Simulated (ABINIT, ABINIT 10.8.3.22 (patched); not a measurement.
# CsBr (Fm-3m): G0W0 with ABINIT, start to end

Aim: the G0W0 gap of CsBr (Fm-3m) on LDA, step by step.

Main program and level: ABINIT 10.8.3.22 (patched build); LDA and many-body steps on it, plane waves.

Report form: the programs' logs are mostly left out.

### Step 1. The starting structure

It takes space group Fm-3m (No. 225, cubic). Conventional cell: a = 7.322 Å, b = 7.322 Å, c = 7.322 Å, α = 90.00°, β = 90.00°, γ = 90.00°. Nearest to Cs lie 6 Br at 3.66 Å. Nearest to Br lie 6 Cs at 3.66 Å. Farther neighbours and most contacts between anions are not listed.

The cell and positions are those that the Materials Project relaxed with its own functionals (PBE, PBE+U or r2SCAN), kept fixed. This is not the form that CsBr usually takes at ambient conditions. Spin-orbit coupling is left out unless a step names it.

### Step 2. Ground state

This step: ABINIT 10.8.3.22 (patched build); DFT, LDA, plane waves, norm-conserving pseudopotentials.

The ground-state density comes first.

Input file run.abi:

```
acell 3*1.0 Angstrom
rprim 
  -0.000000000000 3.661035059300 3.661035059300
  3.661035059300 -0.000000000000 3.661035059300
  3.661035059300 3.661035059300 -0.000000000000
ntypat 2
znucl 55 35
natom 2
typat 1 2
xred 
  0.000000000000 0.000000000000 0.000000000000
  0.500000000000 0.500000000000 0.500000000000
pp_dirpath "pseudos"
pseudos "Cs.upf, Br.upf"
ecut 18
ngkpt 6 6 6
nshiftk 1
shiftk 0 0 0
kptopt 1
chksymbreak 0
nband 13
occopt 1
tolvrs 1e-10
nstep 60
prtwf 0
optforces 0
optstress 0
indata_prefix "in"
outdata_prefix "out"
tmpdata_prefix "tmp"
```

Command:

```sh
$ abinit run.abi > log
```

Elapsed: 15 s, on 1 MPI rank of Arm Neoverse V2, shared host; peak memory 0.07 GiB.

Numbers from this step:

- total energy: -1070.7806 eV
- gap: 3.939 eV
- k of the valence top: 0, 0, 0
- k of the conduction bottom: 0, 0, 0
- least direct gap: 3.939 eV

The gap is direct, at Γ.

### Step 3. Bands along the symmetry lines

Levels along a band path, at the cheap level, show where the edges lie and whether the meshes to come will hold them.

Input file run.abi:

```
acell 3*1.0 Angstrom
rprim 
  -0.000000000000 3.661035059300 3.661035059300
  3.661035059300 -0.000000000000 3.661035059300
  3.661035059300 3.661035059300 -0.000000000000
ntypat 2
znucl 55 35
natom 2
typat 1 2
xred 
  0.000000000000 0.000000000000 0.000000000000
  0.500000000000 0.500000000000 0.500000000000
pp_dirpath "pseudos"
pseudos "Cs.upf, Br.upf"
ecut 18
iscf -2
irdden 1
kptopt 0
nkpt 50
kpt 
  0.00000000 0.00000000 0.00000000
  0.06250000 0.00000000 0.06250000
  0.12500000 0.00000000 0.12500000
  0.18750000 0.00000000 0.18750000
  0.25000000 0.00000000 0.25000000
  0.31250000 0.00000000 0.31250000
  0.37500000 0.00000000 0.37500000
  0.43750000 0.00000000 0.43750000
  0.50000000 0.00000000 0.50000000
  0.51562500 0.03125000 0.51562500
  0.53125000 0.06250000 0.53125000
  0.54687500 0.09375000 0.54687500
  0.56250000 0.12500000 0.56250000
  0.57812500 0.15625000 0.57812500
  0.59375000 0.18750000 0.59375000
  0.60937500 0.21875000 0.60937500
  0.62500000 0.25000000 0.62500000
  0.37500000 0.37500000 0.75000000
  0.32812500 0.32812500 0.65625000
  0.28125000 0.28125000 0.56250000
  0.23437500 0.23437500 0.46875000
  0.18750000 0.18750000 0.37500000
  0.14062500 0.14062500 0.28125000
  0.09375000 0.09375000 0.18750000
  0.04687500 0.04687500 0.09375000
  0.00000000 0.00000000 0.00000000
  0.06250000 0.06250000 0.06250000
  0.12500000 0.12500000 0.12500000
  0.18750000 0.18750000 0.18750000
  0.25000000 0.25000000 0.25000000
  0.31250000 0.31250000 0.31250000
  0.37500000 0.37500000 0.37500000
  0.43750000 0.43750000 0.43750000
  0.50000000 0.50000000 0.50000000
  0.50000000 0.46875000 0.53125000
  0.50000000 0.43750000 0.56250000
  0.50000000 0.40625000 0.59375000
  0.50000000 0.37500000 0.62500000
  0.50000000 0.34375000 0.65625000
  0.50000000 0.31250000 0.68750000
  0.50000000 0.28125000 0.71875000
  0.50000000 0.25000000 0.75000000
  0.50000000 0.21875000 0.71875000
  0.50000000 0.18750000 0.68750000
  0.50000000 0.15625000 0.65625000
  0.50000000 0.12500000 0.62500000
  0.50000000 0.09375000 0.59375000
  0.50000000 0.06250000 0.56250000
  0.50000000 0.03125000 0.53125000
  0.50000000 0.00000000 0.50000000
istwfk *1
nband 15
nbdbuf 2
tolwfr 1e-08
nstep 40
prtwf 0
prtvol 0
indata_prefix "in"
outdata_prefix "out"
tmpdata_prefix "tmp"
```

Command:

```sh
$ abinit run.abi > log
```

Elapsed: 32 s, on 1 MPI rank; peak memory 0.09 GiB.

This step gave:

* gap: 3.939 eV
* k of the valence top: 0, 0, 0
* k of the conduction bottom: 0, 0, 0
* least direct gap: 3.939 eV

The gap is 3.939 eV, as in the run before at this level.

Electronic bands along the path, in eV, zero at the top of the highest filled band; v1 is the highest filled band, c1 the lowest empty one:

```csv
point,v4,v3,v2,v1,c1,c2,c3,c4
Γ,-6.08,0.00,0.00,0.00,3.94,6.27,6.27,6.27
halfway,-6.13,-0.47,-0.03,-0.03,5.11,5.38,7.50,7.55
X,-6.21,-0.13,-0.03,-0.03,4.83,6.39,8.04,8.19
halfway,-6.19,-0.13,-0.12,-0.08,5.01,6.62,7.76,8.23
U,-6.16,-0.32,-0.19,-0.12,5.49,7.12,7.19,8.06
jump to K,-6.16,-0.32,-0.19,-0.12,5.49,7.12,7.19,8.06
halfway,-6.08,-0.53,-0.29,-0.06,5.44,6.03,6.94,7.53
Γ,-6.08,0.00,0.00,0.00,3.94,6.27,6.27,6.27
halfway,-6.09,-0.42,-0.18,-0.18,5.13,6.16,6.90,6.90
L,-6.09,-0.74,-0.35,-0.35,6.45,6.54,8.01,8.01
halfway,-6.10,-0.54,-0.27,-0.23,6.31,6.32,7.64,8.15
W,-6.10,-0.42,-0.11,-0.11,6.13,6.13,7.20,7.90
halfway,-6.15,-0.23,-0.13,-0.06,5.18,6.78,7.37,8.21
X,-6.21,-0.13,-0.03,-0.03,4.83,6.39,8.04,8.19
```

### Step 4. Empty states on the mesh, 2×2×2 mesh, 60 bands

The sums over transitions need many empty states on a uniform mesh; this step solves for them.

Input file run.abi:

```
acell 3*1.0 Angstrom
rprim 
  -0.000000000000 3.661035059300 3.661035059300
  3.661035059300 -0.000000000000 3.661035059300
  3.661035059300 3.661035059300 -0.000000000000
ntypat 2
znucl 55 35
natom 2
typat 1 2
xred 
  0.000000000000 0.000000000000 0.000000000000
  0.500000000000 0.500000000000 0.500000000000
pp_dirpath "pseudos"
pseudos "Cs.upf, Br.upf"
ecut 18
ngkpt 2 2 2
nshiftk 1
shiftk 0 0 0
kptopt 1
chksymbreak 0
iscf -2
irdden 1
istwfk *1
nband 60
nbdbuf 4
tolwfr 1e-09
nstep 60
prtvol 0
indata_prefix "in"
outdata_prefix "out"
tmpdata_prefix "tmp"
```

Command:

```sh
$ abinit run.abi > log
```

Elapsed: 14 s, on 1 MPI rank; peak memory 0.06 GiB.

Numbers from this step:

```yaml
gap: 3.939 eV
k_of_the_valence_top: 0, 0, 0
k_of_the_conduction_bottom: 0, 0, 0
least_direct_gap: 3.939 eV
k_points_computed: 3
lowest_point_of_the_top_converged_band_above_the_valence_top: 31.25 eV
```

On this mesh the gap is 3.939 eV.

### Step 5. Screening, 2×2×2 mesh, 56 bands, screening to 98 eV

The RPA dielectric matrix is built and inverted for each q.

This step: RPA screening on LDA, plane waves, norm-conserving pseudopotentials.

Edit run.abi of step 4 so:

```diff
@@ -20,10 +20,11 @@
 chksymbreak 0
-iscf -2
-irdden 1
 istwfk *1
-nband 60
-nbdbuf 4
-tolwfr 1e-09
-nstep 60
-prtvol 0
+occopt 1
+irdwfk 1
+optdriver 3
+nband 56
+ecuteps 3.6
+inclvkb 2
+awtr 1
+symchi 1
 indata_prefix "in"
```

Command:

```sh
$ abinit run.abi > log
```

The job ended after 4.1 s (1 MPI rank; peak memory 0.12 GiB).

Numbers from this step:

```
ε∞ with local fields, on this mesh, along the program's q direction : 2.692
the same without local fields                                       : 3.225
plasma frequency                                                    : 14.99 eV
plane waves in the screening matrix                                 : 181
```

Local fields lower ε∞ by 17 %. On a Γ-centred mesh this coarse the value itself is usually too large, while a short band sum pulls it down.

### Step 6. Self-energy, 2×2×2 mesh, 56 bands, screening to 98 eV

The self-energy is evaluated for the states that the input lists, and the levels follow from it, in one-shot runs by the linearised quasiparticle equation.

This step: G0W0 on LDA, plane waves, norm-conserving pseudopotentials.

Edit run.abi of step 5 so:

```diff
@@ -23,8 +23,15 @@
 irdwfk 1
-optdriver 3
+optdriver 4
 nband 56
+gwcalctyp 0
+ecutsigx 18
+symsigma 1
+nkptgw 1
+kptgw 
+  0.0000000000 0.0000000000 0.0000000000
+bdgw 
+  6 12
 ecuteps 3.6
-inclvkb 2
-awtr 1
-symchi 1
+irdscr 1
+ppmodel 1
 indata_prefix "in"
```

Command:

```sh
$ abinit run.abi > log
```

Elapsed: 3.6 s, on 1 MPI rank; peak memory 0.13 GiB.

Numbers from this step:

```yaml
g0w0_gap_on_the_points_computed: 6.133 eV
starting_gap_on_the_mesh: 3.939 eV
k_of_the_valence_top: 0, 0, 0
k_of_the_conduction_bottom: 0, 0, 0
z_at_the_valence_top: 0.813
z_at_the_conduction_bottom: 0.864
least_direct_g0w0_gap_on_the_computed_points: 6.133 eV
```

The gap on the mesh goes from 3.94 eV to 6.13 eV, a correction of +2.19 eV.

Limits: finite bands, cutoff and mesh; no spin-orbit coupling; coarse k mesh. v1 is the top filled band, c1 the lowest empty one. The levels before and after the correction (eV, zero at the valence-band top of each column):

```csv
,conduction bottom,valence top
Kohn-Sham,3.94,0.00
G0W0,6.13,0.00
```

```csv
,level,energy (eV)
Kohn-Sham,Γ v3-v1,0.000
Kohn-Sham,Γ c1,3.939
Kohn-Sham,Γ c2-c4,6.274
G0W0,Γ v3-v1,0.000
G0W0,Γ c1,6.133
G0W0,Γ c2-c4,8.724
```

### Step 7. Where the time went

Times are wall times on 1 MPI rank of Arm Neoverse V2, shared host, good to a factor of about two.

```csv
step,time,share,memory (GiB)
ground state,15 s,22 %,0.07
bands along the symmetry lines,32 s,46 %,0.09
empty states on the mesh,14 s,20 %,0.06
screening,4.1 s,6 %,0.12
self-energy,3.6 s,5 %,0.13
```

### Step 8. What came out

```json
{
  "LDA gap": "3.94 eV, direct",
  "G0W0 gap on the mesh": "6.13 eV",
  "GW settings": "2×2×2 mesh, 56 bands, screening to 98 eV, Godby-Needs plasmon pole",
  "known limits": "not at the basis limit; no spin-orbit coupling; coarse k mesh"
}
```

**Reading.** G0W0 moves the gap on the mesh from 3.94 eV to 6.13 eV (+2.19 eV), with Z of 0.81 and 0.86 at the edges. Local fields lower the RPA ε∞ on this mesh from 3.22 to 2.69; a Γ-centred mesh this coarse tends to raise both, most where the direct gap is narrow, while a short band sum lowers them. Only 1 of the mesh's irreducible points was corrected, so a valley elsewhere could overtake. The dearest step here is «bands along the symmetry lines». Bands and cutoff are finite, so the gap is not at the basis limit. The miss can reach some tenths of an eV and take either sign; the mesh is an error of its own. In the G0W0 run levels were corrected at 1 k point alone, so a gap called «on the mesh» is the least over those, and an edge elsewhere would be missed. The 2×2×2 mesh is coarse for this cell, which bears on the long-range parts of exchange and screening. The many-body steps are scalar-relativistic: spin-orbit coupling is not in them.

[Paths, hosts, dates, memory and timing lines, banners, echoed tables and standing remarks are left out of the program output.]

[Logs are printed without paths, hosts, clocks, repeated set-up lines and the standing remarks that a program may print on its own settings, such as how far it seeks lower states.]

[Runs of the session that timed out or met a known fault of the program may be left out.]

[Hosts, paths, dates, database ids (printed as entryN), source tags and the programs' standing remarks are cut or masked in the printed files.]

[G0W0 gaps are taken among the corrected bands and points alone; a level outside them can change the order at an edge.]

[Where the unnamed code stands beside ABINIT at settings called matched, ABINIT's density can come from a denser mesh and the files from another edition; pairs whose starting gaps differed by over 0.03 eV were left out, so agreement reads better than it is.]
